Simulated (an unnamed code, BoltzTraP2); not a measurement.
# Strain and the band edges of NaHO

Wanted: volume and shear deformation potentials of NaHO, with elastic constants from the same runs. The cell was relaxed beforehand at this level; its volume lies 6.2 % under that of the starting entry.

Method: DFT PBEsol, scalar-relativistic, plane waves, PAW, in the unnamed code.

## 1. The structure

It takes space group R3m (No. 160, trigonal). Conventional cell: a = 3.748 Å, b = 3.748 Å, c = 7.394 Å, α = 90.00°, β = 90.00°, γ = 120.00°. Na has 3 H at 2.23 Å and 6 O at 2.37 to 2.63 Å nearest. H has 1 O at 0.97 Å and 3 Na at 2.23 Å nearest. Nearest to O lie 4 H at 0.97 to 2.63 Å and 6 Na at 2.37 to 2.63 Å. Farther neighbours and most contacts between anions are not listed.

## 2. Tighter thresholds

The runs that follow take small differences, which need a base closer to rest than an ordinary relaxation gives.

The input, input.yaml:

```yaml
crystal:
  lattice:
    - [1.8740720088, 1.0819958171, 2.464606266]
    - [-1.8740720088, 1.0819958171, 2.464606266]
    - [0.0, -2.1639921192, 2.4646060531]
  atoms:
    - { symbol: Na, position: [0.0180730877, 0.0180730877, 0.0180730877] }
    - { symbol: H, position: [0.61340153, 0.61340153, 0.61340153] }
    - { symbol: O, position: [0.4817303823, 0.4817303823, 0.4817303823] }
kpoints:
  mp_grid: { grid: [9, 9, 9] }
hamiltonian:
  xc: pbesol
scf:
  occupations: { method: fixed }
output:
  forces: true
  stress: true
  eigenvalues: true
relax:
  adjacent_minimum: "off"
  f_tol: 0.001
  max_steps: 60
  cell: { stress_tol: 0.01 }
```

The run is started by

```
$ dft run input.yaml --threads 2 --pin off --max-ram 5120MiB --backend cpu --events-out ev --progress --plain --runs-dir out
```

Numbers of over 12 decimals in the logs are rounded to 6 here.

The log of the run:

```text
Engine: dft, aarch64-unknown-linux-gnu
Pseudopotentials: kind: paw
Pseudopotential: Na, paw, valence charge 9, recommended cutoff 420 eV (normal), Na.paw
Pseudopotential: H, paw, valence charge 1, recommended cutoff 420 eV (normal), H.paw
Pseudopotential: O, paw, valence charge 6, recommended cutoff 420 eV (normal), O.paw
Functional definition: PBEsol
  exchange = pbesol_x
[...]
F+E_penalty+E_count = -2053.70114120 eV   max|allowed force component| = 1.397e-4 eV/Å   (the final SCF, on the basis selected at the relaxed cell)
  cell:  # Å, volume = 29.9717 Å³
    - [1.873750, 1.081810, 2.464324]
    - [-1.873750, 1.081810, 2.464324]
    - [0, -2.163621, 2.464324]
  atoms:
    - { symbol: Na, position: [0.018053, 0.018053, 0.018053] }
    - { symbol: H, position: [0.613418, 0.613418, 0.613418] }
    - { symbol: O, position: [0.481734, 0.481734, 0.481734] }
[key lines of the parts left out:]
SCF converged after 5 iterations
Free energy (F): -2053.701141 eV
Fermi energy:    2.122888 eV
P = ⅓ Tr σ = -0.0006 GPa (-0.006 kbar)
```

Run time: 8.8 s. Hardware: 2 threads of Arm Neoverse V1, shared host; peak memory 0.32 GiB.

Little changed from the start: no atom moved by 0.005 Å and no cell edge by 0.1 %.

This step gave:

* free energy: -2053.7011 eV
* pressure: -6.13e-4 GPa
* energy per atom: -684.5670 eV
* volume per atom: 9.991 Å³
* VBM k: 0, 0, 0
* CBM k: 0, 0, 0
* gap on the ground-state mesh: 3.402 eV
* direct gap on the ground-state mesh: 3.402 eV

## 3. Curvature at the band edges

The curvature is taken from levels at small steps around each extremum, in 13 directions and at two step lengths.

The input, input.yaml:

```yaml
crystal:
  lattice:
    - [1.8737503579, 1.0818101119, 2.4643238819]
    - [-1.8737503579, 1.0818101119, 2.4643238819]
    - [0.0, -2.1636207086, 2.464323669]
  atoms:
    - { symbol: Na, position: [0.0180527677, 0.0180527677, 0.0180527677] }
    - { symbol: H, position: [0.613417836, 0.613417836, 0.613417836] }
    - { symbol: O, position: [0.4817343962, 0.4817343962, 0.4817343962] }
kpoints:
  mp_grid: { grid: [9, 9, 9] }
hamiltonian:
  xc: pbesol
scf:
  occupations: { method: gaussian, width: 0.01 }
  n_extra_bands: 9
output:
  eigenvalues: true
  eigenstates:
    kpoints:
      - [0.0, 0.0, 0.0]
      - [0.002385733, -0.002385733, 0.0]
      - [0.001377403, 0.001377403, -0.002754807]
      - [0.003137675, 0.003137675, 0.003137674]
      - [0.002660939, -0.000712997, -0.001947943]
      - [0.000712997, -0.002660939, 0.001947943]
      - [0.003905639, 0.000531703, 0.002218671]
      - [-0.000531703, -0.003905639, -0.002218671]
      [... 98 more points cut here ...]
checkpoint:
  read: start.run
  write: ck
  compress: false
  write_wavefunctions: false
  write_every: 100000
```

The log of the run:

```text
Warning: checkpoint.read: basis.xc_grid differs: saved 2, current 1 (points along each axis for each point of the dense box; where the key is left out runs that use forces, runs that use the stress, dielectric runs by a finite field, finite-displacement phonons, runs of phonons.displacement_patterns under a GGA or a meta-GGA, phonons by method: dfpt, dielectric runs by the response, runs on support functions, runs on [...]
[...]
--- Band table (eV; the first three rows and the last of 85) ---
  k-point 0: bands = [... 4 lower, -15.0489, -1.1496, 2.1229, 2.1229, 5.5254, 15.3283, 15.3283, 15.8072, ... 5 higher]
  k-point 1: bands = [... 4 lower, -15.0002, -1.2389, 1.8308, 2.1106, 5.9710, 14.3614, 15.4783, 16.3876, ... 5 higher]
  k-point 2: bands = [... 4 lower, -14.8770, -1.4896, 1.3209, 2.0792, 6.9200, 13.1679, 15.8400, 16.8850, ... 5 higher]
  k-point 84: bands = [... 4 lower, -14.4359, -3.0599, 1.4315, 1.5157, 9.5596, 12.4647, 14.9862, 15.7232, ... 5 higher]
[key lines of the parts left out:]
SCF converged after 2 iterations
Free energy (F): -2053.701160 eV
Fermi energy:    3.824155 eV
```

Wall time 3.6 s (2 threads); peak memory 0.3 GiB.

Numbers from this step:

```yaml
free_energy: -2053.7012 eV
energy_per_atom: -684.5671 eV
gap: 3.402 eV
least_direct_gap_at_the_extrema: 3.402 eV
```

Principal masses from central differences at 0.008 and 0.03 1/Å; none where several bands meet, where no mass tensor could be fitted or where the gap at the point is too small for a parabola. Band extrema:

```tsv
band	point	k1	k2	k3	valleys in the zone	degeneracy	E - E_VBM (eV)	direct gap there (eV)	m1 (m_e)	m2 (m_e)	m3 (m_e)	DOS mass of one valley (m_e)	conductivity mass (m_e)	non-parabolicity (1/eV)
conduction	Γ	0	0	0	1	1	3.402	3.402	0.408	0.408	0.48	0.431	0.43	-
valence	Γ	0	0	0	1	2	0	3.402	-	-	-	-	-	-
```

The refined gap is 3.402 eV, within a few meV of the value on the ground-state mesh.

## 4. Strained cell: uniform, +0.5 %

Uniform scaling of the cell gives the volume potentials and the stiffness against it.

The cell differs from the one that the last finished run ended in (a 3.279 → 3.296 Å, b 3.279 → 3.296 Å, c 3.279 → 3.296 Å).

The input, input.yaml:

```yaml
crystal:
  lattice:
    - [1.8831191096, 1.0872191624, 2.4766455013]
    - [-1.8831191096, 1.0872191624, 2.4766455013]
    - [0.0, -2.1744388122, 2.4766452874]
  atoms:
    - { symbol: Na, position: [0.0180527677, 0.0180527677, 0.0180527677] }
    - { symbol: H, position: [0.613417836, 0.613417836, 0.613417836] }
    - { symbol: O, position: [0.4817343962, 0.4817343962, 0.4817343962] }
kpoints:
  mp_grid: { grid: [6, 6, 6] }
hamiltonian:
  xc: pbesol
scf:
  occupations: { method: gaussian, width: 0.01 }
  n_extra_bands: 7
output:
  forces: true
  stress: true
  eigenvalues: true
  eigenstates: { kpoints: [[0.0, 0.0, 0.0], [0.0, 0.0, 0.0]] }
  write_potential: true
  volumetric_format: npy
relax:
  adjacent_minimum: "off"
  f_tol: 0.002
  max_steps: 30
```

The log of the run:

```text
[...]
k-point 31: bands = [... 4 lower, -14.5218, -3.1973, 1.4254, 1.4254, 9.2223, 12.2545, 15.3906, 15.3906, ... 3 higher]
--- Relaxed structure (5 steps of the walk, 5 accepted, 0 SCFs on fresh bases) ---
  F+E_penalty+E_count = -2053.70035800 eV   max|allowed force component| = 2.187e-4 eV/Å
  atoms:
    - { symbol: Na, position: [0.020098, 0.020098, 0.020098] }
    - { symbol: H, position: [0.612074, 0.612074, 0.612074] }
    - { symbol: O, position: [0.481033, 0.481033, 0.481033] }
[key lines of the parts left out:]
SCF converged after 5 iterations
Free energy (F): -2053.700358 eV
Fermi energy:    3.688522 eV
P = ⅓ Tr σ = -0.4729 GPa (-4.729 kbar)
```

Elapsed: 4.5 s, on 2 threads; peak memory 0.28 GiB.

The steps of the relaxation:

```tsv
step	energy less that of the first step (eV)	largest force component (eV/Å)
1	0.0000	0.2160
2	-0.0005	0.0663
3	-0.0006	0.0169
4	-0.0006	0.0150
5	-0.0007	0.0002
```

Forces are held to the 6 operations that the run works with; a distortion that breaks them can't arise in this run.

The atoms that moved most (Å):

```tsv
atom	dx	dy	dz	length
Na1	0.000	0.000	0.015	0.015
H2	0.000	0.000	-0.010	0.010
O3	0.000	0.000	-0.005	0.005
```

The relaxed structure:

```
Na H O
1.0
     1.88312    1.08722    2.47665
    -1.88312    1.08722    2.47665
     0.00000   -2.17444    2.47665
Na H O
1 1 1
Direct
  0.02010 0.02010 0.02010
  0.61207 0.61207 0.61207
  0.48103 0.48103 0.48103
```

A gap read on the k-mesh alone can miss the band edges.

From the run's Fermi level; bands 1 to 8 are filled. Levels at the listed points:

```tsv
k1	k2	k3	band 6 (eV)	band 7 (eV)	band 8 (eV)	band 9 (eV)	band 10 (eV)	band 11 (eV)
0	0	0	-4.951	-1.675	-1.675	1.675	11.48	11.48
0	0	0	-4.951	-1.675	-1.675	1.675	11.48	11.48
```

The pressure is -0.47 GPa.

## 5. Strained cell: uniform, -0.5 %

The same strain reversed: the difference of the two runs gives the linear term.

The cell differs from the one that the last finished run ended in (a 3.296 → 3.263 Å, b 3.296 → 3.263 Å, c 3.296 → 3.263 Å).

Changes to input.yaml since step 4:

```diff
@@ -2,5 +2,5 @@
   lattice:
-    - [1.8831191096, 1.0872191624, 2.4766455013]
-    - [-1.8831191096, 1.0872191624, 2.4766455013]
-    - [0.0, -2.1744388122, 2.4766452874]
+    - [1.8643816061, 1.0764010613, 2.4520022625]
+    - [-1.8643816061, 1.0764010613, 2.4520022625]
+    - [0.0, -2.1528026051, 2.4520020507]
   atoms:
```

The log of the run:

```text
[...]
Crystal: 3 atoms, lattice volume = 29.524 Å³
Basis set: ecut = 420 eV, 603 PW (Γ), exchange–correlation on 48×48×48 points (8 copies of the dense FFT grid, shifted against one another)
Bands: 15, of which v1, the nominal top of the filled ones, is band 8 counted from 1 (7 counted from 0)
Symmetry: 6 space group operations
[...]
k-point 31: bands = [... 4 lower, -14.3145, -3.0637, 1.6138, 1.6138, 9.4910, 12.7160, 15.8251, 15.8251, ... 3 higher]
--- Relaxed structure (5 steps of the walk, 5 accepted, 0 SCFs on fresh bases) ---
  F+E_penalty+E_count = -2053.70040257 eV   max|allowed force component| = 3.644e-4 eV/Å
  atoms:
    - { symbol: Na, position: [0.016165, 0.016165, 0.016165] }
    - { symbol: H, position: [0.614685, 0.614685, 0.614685] }
    - { symbol: O, position: [0.482355, 0.482355, 0.482355] }
[key lines of the parts left out:]
SCF converged after 5 iterations
Free energy (F): -2053.700403 eV
Fermi energy:    3.963220 eV
P = ⅓ Tr σ = 0.5187 GPa (5.187 kbar)
```

The job ended after 4.5 s (2 threads; peak memory 0.28 GiB; 8.4 s of CPU time).

Relaxation path:

```tsv
step	energy less that of the first step (eV)	largest force component (eV/Å)
1	0.0000	0.2225
2	-0.0005	0.0657
3	-0.0006	0.0155
4	-0.0006	0.0145
5	-0.0007	0.0004
```

Forces are held to the 6 operations that the run works with; a distortion that breaks them can't arise in this run.

The atoms that moved most (Å):

```tsv
atom	dx	dy	dz	length
Na1	0.000	0.000	-0.014	0.014
H2	0.000	0.000	0.009	0.009
```

The relaxed structure:

```xyz
3
Lattice="1.8644 1.0764 2.4520 -1.8644 1.0764 2.4520 0.0000 -2.1528 2.4520" Properties=species:S:1:pos:R:3 pbc="T T T"
Na    0.0000    0.0000    0.1189
H     0.0000    0.0000    4.5216
O     0.0000    0.0000    3.5482
```

From the run's Fermi level; bands 1 to 8 are filled. Levels at the listed points:

```tsv
k1	k2	k3	band 6 (eV)	band 7 (eV)	band 8 (eV)	band 9 (eV)	band 10 (eV)	band 11 (eV)
0	0	0	-4.997	-1.728	-1.728	1.728	11.53	11.53
0	0	0	-4.997	-1.728	-1.728	1.728	11.53	11.53
```

The pressure is 0.52 GPa.

## 6. Strained cell: along x, +0.5 %

A stretch along x gives the potentials and stresses for that axis.

Changes to input.yaml since step 5:

```diff
@@ -2,5 +2,5 @@
   lattice:
-    - [1.8643816061, 1.0764010613, 2.4520022625]
-    - [-1.8643816061, 1.0764010613, 2.4520022625]
-    - [0.0, -2.1528026051, 2.4520020507]
+    - [1.8831191096, 1.0818101119, 2.4643238819]
+    - [-1.8831191096, 1.0818101119, 2.4643238819]
+    - [0.0, -2.1636207086, 2.464323669]
   atoms:
```

The log of the run:

```text
[...]
Crystal: 3 atoms, lattice volume = 30.122 Å³
Basis set: ecut = 420 eV, 603 PW (Γ), exchange–correlation on 48×48×48 points (8 copies of the dense FFT grid, shifted against one another)
Bands: 15, of which v1, the nominal top of the filled ones, is band 8 counted from 1 (7 counted from 0)
Symmetry: 2 space group operations
[...]
k-point 67: bands = [... 4 lower, -14.4505, -3.1489, 1.4827, 1.4867, 9.3065, 12.4286, 15.4598, 15.5651, ... 3 higher]
--- Relaxed structure (4 steps of the walk, 4 accepted, 0 SCFs on fresh bases) ---
  F+E_penalty+E_count = -2053.70090429 eV   max|allowed force component| = 1.321e-3 eV/Å
  atoms:
    - { symbol: Na, position: [0.018694, 0.018694, 0.018675] }
    - { symbol: H, position: [0.612025, 0.612025, 0.615249] }
    - { symbol: O, position: [0.482486, 0.482486, 0.479281] }
[key lines of the parts left out:]
SCF converged after 5 iterations
Free energy (F): -2053.700904 eV
Fermi energy:    3.780529 eV
P = ⅓ Tr σ = -0.1875 GPa (-1.875 kbar)
```

Wall time 6.8 s (2 threads); peak memory 0.31 GiB.

The steps of the relaxation:

```tsv
step	energy less that of the first step (eV)	largest force component (eV/Å)
1	0.0000	0.0146
2	-0.0001	0.0101
3	-0.0001	0.0051
4	-0.0001	0.0013
```

The run keeps the 2 symmetry operations that it works with, so distortions that break them were not tested.

Final coordinates:

```cif
data_structure
_symmetry_space_group_name_H-M 'P 1'
_symmetry_Int_Tables_number 1
_cell_length_a 3.2847
_cell_length_b 3.2847
_cell_length_c 3.2794
_cell_angle_alpha 69.727
_cell_angle_beta 69.727
_cell_angle_gamma 69.961
_cell_volume 30.12
loop_
_atom_site_label
_atom_site_type_symbol
_atom_site_fract_x
_atom_site_fract_y
_atom_site_fract_z
_atom_site_occupancy
Na1 Na 0.01869 0.01869 0.01867 1
H2 H 0.61203 0.61203 0.61525 1
O3 O 0.48249 0.48249 0.47928 1
```

From the run's Fermi level; bands 1 to 8 are filled. Levels at the listed points:

```tsv
k1	k2	k3	band 6 (eV)	band 7 (eV)	band 8 (eV)	band 9 (eV)	band 10 (eV)	band 11 (eV)
0	0	0	-4.964	-1.697	-1.69	1.69	11.46	11.49
0	0	0	-4.964	-1.697	-1.69	1.69	11.46	11.49
```

First to last step the energy falls by 0.000 eV; the largest move, 0.007 Å, is that of H2 and 1 other atom alike.

## 7. Strained cell: along x, -0.5 %

The opposite sign, so that central differences cancel the even orders.

Changes to input.yaml since step 6:

```diff
@@ -2,4 +2,4 @@
   lattice:
-    - [1.8831191096, 1.0818101119, 2.4643238819]
-    - [-1.8831191096, 1.0818101119, 2.4643238819]
+    - [1.8643816061, 1.0818101119, 2.4643238819]
+    - [-1.8643816061, 1.0818101119, 2.4643238819]
     - [0.0, -2.1636207086, 2.464323669]
```

The log of the run:

```text
[...]
Crystal: 3 atoms, lattice volume = 29.822 Å³
Basis set: ecut = 420 eV, 603 PW (Γ), exchange–correlation on 48×48×48 points (8 copies of the dense FFT grid, shifted against one another)
Bands: 15, of which v1, the nominal top of the filled ones, is band 8 counted from 1 (7 counted from 0)
Symmetry: 2 space group operations
[...]
k-point 67: bands = [... 4 lower, -14.3881, -3.1139, 1.5500, 1.5550, 9.4044, 12.5404, 15.6480, 15.7532, ... 3 higher]
--- Relaxed structure (5 steps of the walk, 5 accepted, 0 SCFs on fresh bases) ---
  F+E_penalty+E_count = -2053.70096573 eV   max|allowed force component| = 6.078e-5 eV/Å
  atoms:
    - { symbol: Na, position: [0.017301, 0.017301, 0.017378] }
    - { symbol: H, position: [0.614824, 0.614824, 0.611663] }
    - { symbol: O, position: [0.481080, 0.481080, 0.484164] }
[key lines of the parts left out:]
SCF converged after 3 iterations
Free energy (F): -2053.700966 eV
Fermi energy:    3.872059 eV
P = ⅓ Tr σ = 0.1820 GPa (1.820 kbar)
```

Run time: 8 s. Hardware: 2 threads; peak memory 0.31 GiB.

The steps of the relaxation:

```tsv
step	energy less that of the first step (eV)	largest force component (eV/Å)
1	0.0000	0.0149
2	-0.0001	0.0105
3	-0.0001	0.0049
4	-0.0001	0.0028
5	-0.0001	0.0001
```

The run keeps the 2 symmetry operations that it works with, so distortions that break them were not tested.

Final coordinates:

```xyz
3
Lattice="1.8644 1.0818 2.4643 -1.8644 1.0818 2.4643 0.0000 -2.1636 2.4643" Properties=species:S:1:pos:R:3 pbc="T T T"
Na    0.0000   -0.0002    0.1281
H     0.0000    0.0068    4.5376
O     0.0000   -0.0067    3.5642
```

From the run's Fermi level; bands 1 to 8 are filled. Levels at the listed points:

```tsv
k1	k2	k3	band 6 (eV)	band 7 (eV)	band 8 (eV)	band 9 (eV)	band 10 (eV)	band 11 (eV)
0	0	0	-4.987	-1.717	-1.709	1.709	11.49	11.55
0	0	0	-4.987	-1.717	-1.709	1.709	11.49	11.55
```

First to last step the energy falls by 0.000 eV; the largest move, 0.007 Å, is that of H2 and 1 other atom alike.

[end of part 1 of 2]

[Launcher and loader lines and one remark on files are left out of these logs.]

[Logs are printed without paths, hosts, clocks, repeated set-up lines and the standing remarks that a program may print on its own settings, such as how far it seeks lower states.]

[Hosts, paths, dates, database ids (printed as entryN), source tags and the programs' standing remarks are cut or masked in the printed files.]
